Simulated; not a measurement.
# Si_Ga in GaN (P6_3mc), charge −1

Aim: the structure, spin and electronic states of Si_Ga in GaN (P6_3mc) with charge −1. The model is a cell of 72 host atoms with 1 Ga taken out and 1 Si put in.

Calculated with an electronic-structure code; plane-wave PAW DFT, r2SCAN; relaxation and single points of a defect supercell at fixed charge in a uniform background.

### 1. Set-up

The cell holds 72 atoms: 35 Ga, 36 N and 1 Si. Its edges and angles: a = 9.550 Å, b = 9.550 Å, c = 10.368 Å, α = 90.0°, β = 90.0°, γ = 120.0°. It derives from GaN (space group P6_3mc). Nearest the centre at fractional (0.444, 0.556, 0.500): Si34 at 0.00 Å, N11 at 1.95 Å, N43 at 1.95 Å, N35 at 1.95 Å, N40 at 1.95 Å, Ga9 at 3.18 Å, Ga13 at 3.18 Å, Ga41 at 3.18 Å. The cell carries charge −1.

Structure file:

```xyz
72
Lattice="9.5498 0.0000 0.0000 -4.7749 8.2704 0.0000 0.0000 0.0000 10.3677" Properties=species:S:1:pos:R:3 pbc="T T T"
Ga    1.5916    0.9189    2.5873
Ga    0.0000    1.8379    5.1792
N     1.5916    0.9189    4.5405
N     0.0000    1.8379    1.9486
Ga    1.5916    0.9189    7.7711
Ga    0.0000    1.8379   10.3630
N     1.5916    0.9189    9.7243
N     0.0000    1.8379    7.1324
Ga    0.0000    3.6757    2.5873
Ga   -1.5916    4.5947    5.1792
N     0.0000    3.6757    4.5405
N    -1.5916    4.5947    1.9486
Ga    0.0000    3.6757    7.7711
Ga   -1.5916    4.5947   10.3630
N     0.0000    3.6757    9.7243
N    -1.5916    4.5947    7.1324
Ga   -1.5916    6.4325    2.5873
Ga   -3.1833    7.3515    5.1792
N    -1.5916    6.4325    4.5405
N    -3.1833    7.3515    1.9486
Ga   -1.5916    6.4325    7.7711
Ga   -3.1833    7.3515   10.3630
N    -1.5916    6.4325    9.7243
N    -3.1833    7.3515    7.1324
Ga    4.7749    0.9189    2.5873
Ga    3.1833    1.8379    5.1792
N     4.7749    0.9189    4.5405
N     3.1833    1.8379    1.9486
Ga    4.7749    0.9189    7.7711
Ga    3.1833    1.8379   10.3630
N     4.7749    0.9189    9.7243
N     3.1833    1.8379    7.1324
Ga    3.1833    3.6757    2.5873
Si    1.5916    4.5947    5.1792
N     3.1833    3.6757    4.5405
N     1.5916    4.5947    1.9486
Ga    3.1833    3.6757    7.7711
Ga    1.5916    4.5947   10.3630
N     3.1833    3.6757    9.7243
N     1.5916    4.5947    7.1324
Ga    1.5916    6.4325    2.5873
Ga    0.0000    7.3515    5.1792
N     1.5916    6.4325    4.5405
N     0.0000    7.3515    1.9486
Ga    1.5916    6.4325    7.7711
Ga    0.0000    7.3515   10.3630
N     1.5916    6.4325    9.7243
N     0.0000    7.3515    7.1324
Ga    7.9582    0.9189    2.5873
Ga    6.3665    1.8379    5.1792
N     7.9582    0.9189    4.5405
N     6.3665    1.8379    1.9486
Ga    7.9582    0.9189    7.7711
Ga    6.3665    1.8379   10.3630
N     7.9582    0.9189    9.7243
N     6.3665    1.8379    7.1324
Ga    6.3665    3.6757    2.5873
Ga    4.7749    4.5947    5.1792
N     6.3665    3.6757    4.5405
N     4.7749    4.5947    1.9486
Ga    6.3665    3.6757    7.7711
Ga    4.7749    4.5947   10.3630
N     6.3665    3.6757    9.7243
N     4.7749    4.5947    7.1324
Ga    4.7749    6.4325    2.5873
Ga    3.1833    7.3515    5.1792
N     4.7749    6.4325    4.5405
N     3.1833    7.3515    1.9486
Ga    4.7749    6.4325    7.7711
Ga    3.1833    7.3515   10.3630
N     4.7749    6.4325    9.7243
N     3.1833    7.3515    7.1324
```

The host's dielectric constants go in as inputs: (5.83, 5.83, 6.02) for the electrons alone, (10.10, 10.10, 11.19) with the ions, computed on the host (DFPT, PBEsol, on the r2SCAN cell), and a cell off the functional's own equilibrium shifts the ionic part.

The cell's shortest repeat is 9.5 Å.

Spin is on, and the cell's moment is fixed at 2 μB.

### 2. Relaxing the atoms, r2SCAN

Random displacements of about 0.05 Å break the site symmetry at the start, so that the relaxation can reach a distorted minimum if there is one. Forces are taken at one point at (¼, ¼, ¼). The cell holds 1 electron more than the neutral one, with a uniform background that keeps it neutral on the whole. The moment is locked at 2 μB to get this spin state; other moments, where tried, are runs of their own.

File qm1_M2.relax/input.yaml:

```yaml
crystal:
  lattice:
    - [9.54981763, 0.0, 0.0]
    - [-4.77490882, 8.27038467, 0.0]
    - [0.0, 0.0, 10.36766323]
  atoms:
    - { symbol: Ga, position: [0.22222222, 0.11111111, 0.24955312] }
    - { symbol: Ga, position: [0.11111111, 0.22222222, 0.49955312] }
    - { symbol: "N", position: [0.22222222, 0.11111111, 0.43794688] }
    - { symbol: "N", position: [0.11111111, 0.22222222, 0.18794688] }
    - { symbol: Ga, position: [0.22222222, 0.11111111, 0.74955312] }
    - { symbol: Ga, position: [0.11111111, 0.22222222, 0.99955312] }
    - { symbol: "N", position: [0.22222222, 0.11111111, 0.93794688] }
    - { symbol: "N", position: [0.11111111, 0.22222222, 0.68794688] }
    - { symbol: Ga, position: [0.22222222, 0.44444444, 0.24955312] }
    - { symbol: Ga, position: [0.11111111, 0.55555556, 0.49955312] }
    - { symbol: "N", position: [0.22222222, 0.44444444, 0.43794688] }
    - { symbol: "N", position: [0.11111111, 0.55555556, 0.18794688] }
    - { symbol: Ga, position: [0.22222222, 0.44444444, 0.74955312] }
    - { symbol: Ga, position: [0.11111111, 0.55555556, 0.99955312] }
    - { symbol: "N", position: [0.22222222, 0.44444444, 0.93794688] }
    - { symbol: "N", position: [0.11111111, 0.55555556, 0.68794688] }
    - { symbol: Ga, position: [0.22222222, 0.77777778, 0.24955312] }
    - { symbol: Ga, position: [0.11111111, 0.88888889, 0.49955312] }
    - { symbol: "N", position: [0.22222222, 0.77777778, 0.43794688] }
    - { symbol: "N", position: [0.11111111, 0.88888889, 0.18794688] }
    - { symbol: Ga, position: [0.22222222, 0.77777778, 0.74955312] }
    - { symbol: Ga, position: [0.11111111, 0.88888889, 0.99955312] }
    - { symbol: "N", position: [0.22222222, 0.77777778, 0.93794688] }
    - { symbol: "N", position: [0.11111111, 0.88888889, 0.68794688] }
    - { symbol: Ga, position: [0.55555556, 0.11111111, 0.24955312] }
    - { symbol: Ga, position: [0.44444444, 0.22222222, 0.49955312] }
    - { symbol: "N", position: [0.55555556, 0.11111111, 0.43794688] }
    - { symbol: "N", position: [0.44444444, 0.22222222, 0.18794688] }
    - { symbol: Ga, position: [0.55555556, 0.11111111, 0.74955312] }
    - { symbol: Ga, position: [0.44444444, 0.22222222, 0.99955312] }
    - { symbol: "N", position: [0.55555556, 0.11111111, 0.93794688] }
    - { symbol: "N", position: [0.44444444, 0.22222222, 0.68794688] }
    - { symbol: Ga, position: [0.55555556, 0.44444444, 0.24955312] }
    - { symbol: Si, position: [0.44444444, 0.55555556, 0.49955312] }
    - { symbol: "N", position: [0.55555556, 0.44444444, 0.43794688] }
    - { symbol: "N", position: [0.44444444, 0.55555556, 0.18794688] }
    - { symbol: Ga, position: [0.55555556, 0.44444444, 0.74955312] }
    - { symbol: Ga, position: [0.44444444, 0.55555556, 0.99955312] }
    - { symbol: "N", position: [0.55555556, 0.44444444, 0.93794688] }
    - { symbol: "N", position: [0.44444444, 0.55555556, 0.68794688] }
    - { symbol: Ga, position: [0.55555556, 0.77777778, 0.24955312] }
    - { symbol: Ga, position: [0.44444444, 0.88888889, 0.49955312] }
    - { symbol: "N", position: [0.55555556, 0.77777778, 0.43794688] }
    - { symbol: "N", position: [0.44444444, 0.88888889, 0.18794688] }
    - { symbol: Ga, position: [0.55555556, 0.77777778, 0.74955312] }
    - { symbol: Ga, position: [0.44444444, 0.88888889, 0.99955312] }
    - { symbol: "N", position: [0.55555556, 0.77777778, 0.93794688] }
    - { symbol: "N", position: [0.44444444, 0.88888889, 0.68794688] }
    - { symbol: Ga, position: [0.88888889, 0.11111111, 0.24955312] }
    - { symbol: Ga, position: [0.77777778, 0.22222222, 0.49955312] }
    - { symbol: "N", position: [0.88888889, 0.11111111, 0.43794688] }
    - { symbol: "N", position: [0.77777778, 0.22222222, 0.18794688] }
    - { symbol: Ga, position: [0.88888889, 0.11111111, 0.74955312] }
    - { symbol: Ga, position: [0.77777778, 0.22222222, 0.99955312] }
    - { symbol: "N", position: [0.88888889, 0.11111111, 0.93794688] }
    - { symbol: "N", position: [0.77777778, 0.22222222, 0.68794688] }
    - { symbol: Ga, position: [0.88888889, 0.44444444, 0.24955312] }
    - { symbol: Ga, position: [0.77777778, 0.55555556, 0.49955312] }
    - { symbol: "N", position: [0.88888889, 0.44444444, 0.43794688] }
    - { symbol: "N", position: [0.77777778, 0.55555556, 0.18794688] }
    - { symbol: Ga, position: [0.88888889, 0.44444444, 0.74955312] }
    - { symbol: Ga, position: [0.77777778, 0.55555556, 0.99955312] }
    - { symbol: "N", position: [0.88888889, 0.44444444, 0.93794688] }
    - { symbol: "N", position: [0.77777778, 0.55555556, 0.68794688] }
    - { symbol: Ga, position: [0.88888889, 0.77777778, 0.24955312] }
    - { symbol: Ga, position: [0.77777778, 0.88888889, 0.49955312] }
    - { symbol: "N", position: [0.88888889, 0.77777778, 0.43794688] }
    - { symbol: "N", position: [0.77777778, 0.88888889, 0.18794688] }
    - { symbol: Ga, position: [0.88888889, 0.77777778, 0.74955312] }
    - { symbol: Ga, position: [0.77777778, 0.88888889, 0.99955312] }
    - { symbol: "N", position: [0.88888889, 0.77777778, 0.93794688] }
    - { symbol: "N", position: [0.77777778, 0.88888889, 0.68794688] }
  host:
    repeats: [3, 3, 2]
    atoms:
      - { symbol: Ga, position: [0.66666667, 0.33333333, 0.49910624] }
      - { symbol: Ga, position: [0.33333333, 0.66666667, 0.99910624] }
      - { symbol: "N", position: [0.66666667, 0.33333333, 0.87589376] }
      - { symbol: "N", position: [0.33333333, 0.66666667, 0.37589376] }
total_charge: -1
basis:
  ecutwfc: 500
  xc_grid: 2
hamiltonian:
  xc: r2scan
  pseudopotentials: { kind: paw, paw: { folder: soft_1 } }
kpoints:
  mp_grid: { grid: [1, 1, 1], shift: [0.25, 0.25, 0.25] }
magnetization:
  spin_polarized: true
  initial_magnetization: 2
  spin_locking: { lock_magnetization: hard }
scf:
  occupations: { method: fixed }
  max_iter: 80
output:
  forces: true
  charged_corrections:
    epsilon: [5.83, 5.83, 6.02]
    static_epsilon: [10.1, 10.1, 11.19]
    defect_position: [0.444444, 0.555556, 0.499553]
relax:
  f_tol: 0.02
  max_steps: 80
  random_displacement: { amplitude: 0.05, seed: 8879 }
checkpoint:
  write: "../qm1_M2.relax.run"
  compress: false
  write_wavefunctions: true
  write_every: 100000
```

Started as:

```sh
> dft run input.yaml --threads 4 --pin off --max-ram 15073MiB --backend cpu --events-out ev --progress --plain --runs-dir out
```

Numbers of over 12 decimals in the logs are rounded to 6 here.

The program printed:

```text
[... repeated set-up lines and file paths are left out, and long positions are rounded to six places ...]
Warning: This run holds its total moment fixed (magnetization.spin_locking.lock_magnetization: hard) and mixes its density by anderson or broyden (scf.mixing.algorithm, typed or taken by auto). [...]
Engine: dft, aarch64-unknown-linux-gnu
Pseudopotentials: kind: paw
Pseudopotential: Ga, paw, valence charge 13, recommended cutoff 500 eV (meta_gga), soft_1/Ga.paw
Pseudopotential: N, paw, valence charge 5, recommended cutoff 500 eV (meta_gga), soft_1/N.paw
Pseudopotential: Si, paw, valence charge 4, recommended cutoff 500 eV (meta_gga), soft_1/Si.paw
Functional definition: r2SCAN
  parameter k0 = 0.174
  parameter k1 = 0.065
  parameter a1 = 4.9479
  exchange = r2scan_x(k0 = k0, k1 = k1, a1 = a1)
  correlation = r2scan_c
Crystal: 72 atoms, lattice volume = 818.845 Å³
Basis set: ecut = 500 eV, 20899 PW (Γ), exchange–correlation on 144×144×160 points (8 copies of the dense FFT grid, shifted against one another)
Bands: 393, of which v1, the nominal top of the filled ones, is band 320 counted from 1 (319 counted from 0)
Symmetry: 1 space group operations
k-points: 1
Non-local potential: Ga, projectors of the file, l = 0: 2, l = 1: 2, l = 2: 3, l = 3: 1
Non-local potential: N, projectors of the file, l = 0: 2, l = 1: 2, l = 2: 1
Non-local potential: Si, projectors of the file, l = 0: 2, l = 1: 2, l = 2: 1
PAW form: soft (Blöchl's): semilocal exchange-correlation on the pseudo side does not see the compensation charge
PAW frozen core: Ga, regenerated for the run's functional (the file was generated under x = pbe(κ = 0.804, μ = 0.219515), c = pbe(β = 0.066725))
PAW frozen core: N, regenerated for the run's functional (the file was generated under x = pbe(κ = 0.804, μ = 0.219515), c = pbe(β = 0.066725))
PAW frozen core: Si, regenerated for the run's functional (the file was generated under x = pbe(κ = 0.804, μ = 0.219515), c = pbe(β = 0.066725))
PAW one-centre angular grid: Ga, 590 points (default); XC on 160 Gauss nodes
PAW one-centre angular grid: N, 302 points (default); XC on 160 Gauss nodes
PAW one-centre angular grid: Si, 302 points (default); XC on 160 Gauss nodes
Initial density: superposition of atomic densities (chi_scale 0.1, normalization cell, long waves kept (reshape's long-wave potential 0.12 eV rms))
Starting moments: Σ|m| = 2 μB on 72 of 72 sites
Initial wavefunctions: pseudopotential atomic-orbital guess
Functional: x = r2scan, c = r2scan; τ floored in thin density (d = 2e-4 eV/Å³)
SCF iter   1: F=—  HF=-147199.339835 eV  |F-HF|=—  |Δ(HF+E_count)|=         —  Δρ=5.71e-2 (↑5.41e-2 ↓5.71e-2)  dr2=8.91e1  dr2_τ=2.61e0  dr2_m=8.01e-2  M=2.000 μB ∫|m|=2.065 μB  β_m=1.20  ethr=3.10e-3  ⟨swp⟩=4.0  Hψ=2087  notcnv=0  defer=138
preconditioner: auto → Resta (q_TF=auto, 2.619 Å⁻¹)  ε∞=4.4  [insulator: Δε(μ)=0.087 eV  Ē_g=17.756 eV  n_scr=236 (ndim 8)  ℏωp=32.8 eV  f_vac=0.000  ε∞_Penn≈4.4]
spin=Collinear: Resta preconditioning applied to the charge; magnetization (m = ρ↑ − ρ↓) channel mixes plain (no charge-response kernel on spin).
SCF iter   2: F=—  HF=-147185.232389 eV  |F-HF|=—  |Δ(HF+E_count)|=    1.41e1  Δρ=3.55e-2 (↑3.55e-2 ↓3.47e-2)  dr2=3.11e1  dr2_τ=1.32e-1  dr2_m=4.69e-3  M=2.000 μB ∫|m|=2.163 μB  β_m=1.20  ethr=3.10e-3  ⟨swp⟩=2.0  Hψ=1280  notcnv=0  defer=134  κ⁻¹=1.0e0(r=1)
SCF iter   3: F=—  HF=-147182.963332 eV  |F-HF|=—  |Δ(HF+E_count)|=    2.27e0  Δρ=1.69e-2 (↑1.63e-2 ↓1.69e-2)  dr2=4.86e0  dr2_τ=2.93e-2  dr2_m=6.16e-3  M=2.000 μB ∫|m|=2.204 μB  β_m=1.20  ethr=3.10e-3  ⟨swp⟩=3.0  Hψ=1298  notcnv=0  defer=139  κ⁻¹=7.7e-2(r=2)
SCF iter   4: F=—  HF=-147183.066002 eV  |F-HF|=—  |Δ(HF+E_count)|=   1.03e-1  Δρ=9.83e-3 (↑9.83e-3 ↓9.43e-3)  dr2=1.66e0  dr2_τ=1.56e-2  dr2_m=1.31e-3  M=2.000 μB ∫|m|=2.189 μB  β_m=1.20  ethr=7.59e-4  ⟨swp⟩=2.0  Hψ=868  notcnv=0  defer=141  κ⁻¹=9.7e-3(r=3)
SCF iter   5: F=—  HF=-147182.991945 eV  |F-HF|=—  |Δ(HF+E_count)|=   7.41e-2  Δρ=2.19e-3 (↑2.19e-3 ↓1.83e-3)  dr2=9.73e-2  dr2_τ=8.05e-4  dr2_m=4.01e-3  M=2.000 μB ∫|m|=2.170 μB  β_m=1.20  ethr=2.59e-4  ⟨swp⟩=2.5  Hψ=880  notcnv=0  defer=141  κ⁻¹=7.5e-4(r=4)
SCF iter   6: F=—  HF=-147183.028918 eV  |F-HF|=—  |Δ(HF+E_count)|=   3.70e-2  Δρ=1.67e-3 (↑1.54e-3 ↓1.67e-3)  dr2=4.21e-2  dr2_τ=3.01e-4  dr2_m=4.83e-4  M=2.000 μB ∫|m|=2.181 μB  β_m=1.20  ethr=1.52e-5  ⟨swp⟩=3.0  Hψ=1303  notcnv=0  defer=142  κ⁻¹=3.7e-4(r=5)
SCF iter   7: F=—  HF=-147183.050186 eV  |F-HF|=—  |Δ(HF+E_count)|=   2.13e-2  Δρ=1.05e-3 (↑1.05e-3 ↓9.25e-4)  dr2=1.59e-2  dr2_τ=9.24e-5  dr2_m=1.14e-4  M=2.000 μB ∫|m|=2.181 μB  β_m=1.20  ethr=6.58e-6  ⟨swp⟩=3.0  Hψ=1404  notcnv=0  defer=142  κ⁻¹=1.4e-4(r=6)
SCF iter   8: F=—  HF=-147183.058699 eV  |F-HF|=—  |Δ(HF+E_count)|=   8.51e-3  Δρ=4.67e-4 (↑4.40e-4 ↓4.67e-4)  dr2=3.68e-3  dr2_τ=2.21e-5  dr2_m=8.87e-5  M=2.000 μB ∫|m|=2.179 μB  β_m=1.20  ethr=2.48e-6  ⟨swp⟩=2.0  Hψ=1299  notcnv=0  defer=142  κ⁻¹=2.5e-5(r=7)
SCF iter   9: F=—  HF=-147183.060066 eV  |F-HF|=—  |Δ(HF+E_count)|=   1.37e-3  Δρ=1.67e-4 (↑1.67e-4 ↓1.41e-4)  dr2=5.82e-4  dr2_τ=3.32e-6  dr2_m=1.10e-5  M=2.000 μB ∫|m|=2.180 μB  β_m=1.20  ethr=5.74e-7  ⟨swp⟩=2.0  Hψ=1362  notcnv=0  defer=142  κ⁻¹=7.3e-6(r=8)
[...]
relax step   8: F+E_penalty+E_count = -147185.73703674 eV  Δ(F+E_penalty+E_count) = -2.599e-8 eV  max|allowed force component| = 1.105e-2 eV/Å  Δτ_max = 0.0000 Å  (2 SCF iters, accepted)
NSCF: frozen V_eff on 1 k-points
the band table was solved once a step of the walk had ended and its energy, with any forces and stress, was formed, with the checks that follow a solve (2954 applications of the Hamiltonian). They found nothing against the state; [...]
iter 1 solved again at ethr=8.07e-12 eV; its pass at ethr=3.10e-3 eV (dr2=5.17e-8 eV) is discarded
SCF iter   1: F=—  HF=-147185.737037 eV  |F-HF|=—  |Δ(HF+E_count)|=         —  Δρ=1.37e-6 (↑1.30e-6 ↓1.37e-6)  dr2=5.16e-8  dr2_τ=2.65e-10  dr2_m=1.41e-10  M=2.000 μB ∫|m|=2.195 μB  β_m=1.20  ethr=8.07e-12  ⟨swp⟩=1.0  Hψ=2180  notcnv=0
SCF iter   2: F=-147185.737037 eV  HF=-147185.737037 eV  |F-HF|=2.92e-8  |Δ(HF+E_count)|=   2.76e-8  Δρ=1.05e-6 (↑1.04e-6 ↓1.05e-6)  dr2=2.98e-8  dr2_τ=1.54e-10  dr2_m=3.80e-11  M=2.000 μB ∫|m|=2.195 μB  ethr=8.06e-12  ⟨swp⟩=2.0  Hψ=1434  notcnv=0
SCF 9 converged in 2 iterations: F = -147185.737037 eV  dr2 = 2.98e-8
NSCF: frozen V_eff on 1 k-points
the band table was solved once a step of the walk had ended and its energy, with any forces and stress, was formed, with the checks that follow a solve (2246 applications of the Hamiltonian). They found nothing against the state; [...]
SCF converged after 2 iterations
Stability not checked: this state was not tested for a lower state beside it, because the mixer in use, unlike msr1, does not test its closes by its own steps (another_mixer; see scf.mixing.algorithm and scf.lower_state_search)
Magnetization: 2.0000 μB (321.0000 up, 319.0000 down)
Absolute magnetization: 2.1227 μB (∫|ρ↑−ρ↓|, with the PAW one-centre terms)
Spin contamination: 0.0013 ħ² per cell (⟨S²⟩ above its minimum at these occupations)
Per-site moments (μB) at R_I (Å): [(0.00174666, 0.801128), (0.003975, 0.800261), (0.022815, 0.800261), [... 69 left out ...]
Free energy (F): -147185.737037 eV
Harris-Foulkes:  -147185.737037 eV  (|F-HF|=2.92e-8)
Internal energy: -147185.737037 eV  (E = F + TS)
E sigma→0 (E₀):  -147185.737037 eV
Fermi energy:    13.524749 (↑ 13.806448, ↓ 9.111068) eV
--- Per-component energies (eV) ---
  E_band       = -527.542965
  E_kinetic    = 8610.093647
  E_local      = -50346.554991  (includes V_loc(G=0)·N_el)
  E_nonlocal   = -1802.791922
  E_hartree    = 31811.937949
  E_xc         = -4181.707931
  E_vxc        = -5057.582711  (∫ρ·V_xc dr)
  E_paw        = -75588.975104  (= ΣΔE_a)
  E_vpaw       = -15830.440084  (= ΣTr[D̂ρ^β])
  E_aug_tail   = 0.000819  (compensation charges beyond the density's cutoff)
  E_vtau       = 275.857026  (kinetic-family band-sum trace: ∫τ·v_τ [+ j·A + Jᵃ·Aᵃ] dr)
  E_ewald      = -55663.741451
  E_core_change = -23.998053  (= ΣΔE_core)
  E_smearing   = -0.000000  (= −TS)
  E_closure    = 0.000000  (closes the sum)
  E_deformation_potential = -18.031614  (in the stress; not in F)
  Σ components = -147185.737037   (vs F -147185.737037, Δ=0.00e0)
--- Forces (eV/Å), atoms counted from 1 ---
  atom   1  Ga    -0.00007574    -0.00052646     0.00049248
  atom   2  Ga    -0.00451892    -0.00046698     0.00097775
  [... 6 atoms left out ...]
  atom   9  Ga     0.00450482     0.00044695     0.00246358
  [... 1 atom left out ...]
  atom  11  N     -0.00372387     0.00228095    -0.00984602
  [... 1 atom left out ...]
  atom  13  Ga    -0.00269383     0.00050618     0.00119414
  [... 19 atoms left out ...]
  atom  33  Ga    -0.00041869    -0.00243905    -0.00243978
  atom  34  Si     0.00311908    -0.00587884     0.00405822
  atom  35  N      0.00421318     0.00151135    -0.00799981
  [... 4 atoms left out ...]
  atom  40  N     -0.00577300     0.00496852     0.00737645
  atom  41  Ga    -0.00045271     0.00248928     0.00613620
  [... 1 atom left out ...]
  atom  43  N     -0.00322786     0.00919559    -0.00190898
  [... 1 atom left out ...]
  atom  45  Ga     0.00006472     0.00524744     0.00403963
  [... 27 atoms left out ...]
  max |Σ_I F_I| component: 3.42e-3 eV/Å
--- Charged-cell corrections in eV (Makov–Payne, q = -1.000 e, ε = [10.100, 10.100, 11.190]) ---
  F (periodic)     = -147185.737037  (uncorrected; the corrections below are reported, never added to it)
  E_corr1          = +0.209877  (monopole, q²α_M/2ε̄L, of the cell on which ε is isotropic)
  F Makov-Payne    = -147185.527160  (F + E_corr1; no measured alignment; for a localised charge, not one spread in a band: unchecked)
  no potential alignment in this run, which stands beside a crystal: run the host's input off dft write-host-input, and read the two finished runs by dft place-levels (neither reads a slab, a wire or a sheet, whose cell leaves a vacuum)
--- Band table (eV) ---
  k-point 0 ↑: bands = ["-7.6179", "-7.0898", "-6.9419", "-6.9086", [... 385 left out ...] "18.6550", "18.7068", "18.8049", "18.9414"]
  k-point 0 ↓: bands = ["-7.5605", "-7.0474", "-6.9009", "-6.8635", [... 385 left out ...] "18.7244", "18.7690", "18.8809", "19.0073"]
--- Relaxed structure (8 steps of the walk, 8 accepted, 0 SCFs on fresh bases) ---
  F+E_penalty+E_count = -147185.73703674 eV   max|allowed force component| = 1.105e-2 eV/Å
  atoms:
    - { symbol: Ga, position: [0.222468, 0.110974, 0.250106] }
    - { symbol: Ga, position: [0.111993, 0.222714, 0.500765] }
    [... 6 atoms left out ...]
    - { symbol: Ga, position: [0.223610, 0.445270, 0.249654] }
    [... 1 atom left out ...]
    - { symbol: N, position: [0.242911, 0.452908, 0.443140] }
    [... 1 atom left out ...]
    - { symbol: Ga, position: [0.221346, 0.443992, 0.747398] }
    [... 19 atoms left out ...]
    - { symbol: Ga, position: [0.554754, 0.445537, 0.249554] }
    - { symbol: Si, position: [0.444765, 0.554317, 0.500307] }
    - { symbol: N, position: [0.546287, 0.454085, 0.442747] }
    [... 4 atoms left out ...]
    - { symbol: N, position: [0.444478, 0.553647, 0.672530] }
    - { symbol: Ga, position: [0.554385, 0.776134, 0.250071] }
    [... 1 atom left out ...]
    - { symbol: N, position: [0.545947, 0.757042, 0.444275] }
    [... 1 atom left out ...]
    - { symbol: Ga, position: [0.555207, 0.777629, 0.747141] }
    [... 27 atoms left out ...]
```

Run time: 8 min. Hardware: 4 threads of Arm Neoverse V2, shared host; peak memory 4.9 GiB.

[end of part 1 of 2]

[Logs are printed without paths, hosts, clocks, repeated set-up lines and the standing remarks that a program may print on its own settings, such as how far it seeks lower states.]

[Hosts, paths, dates, database ids (printed as entryN), source tags and the programs' standing remarks are cut or masked in the printed files.]

[A defect's name tells the site on which it was built; relaxed atoms can leave that site.]

[For some hosts the program warned that the k-mesh of the response run may be too coarse for force constants and the static dielectric constant; such warnings are not shown here.]
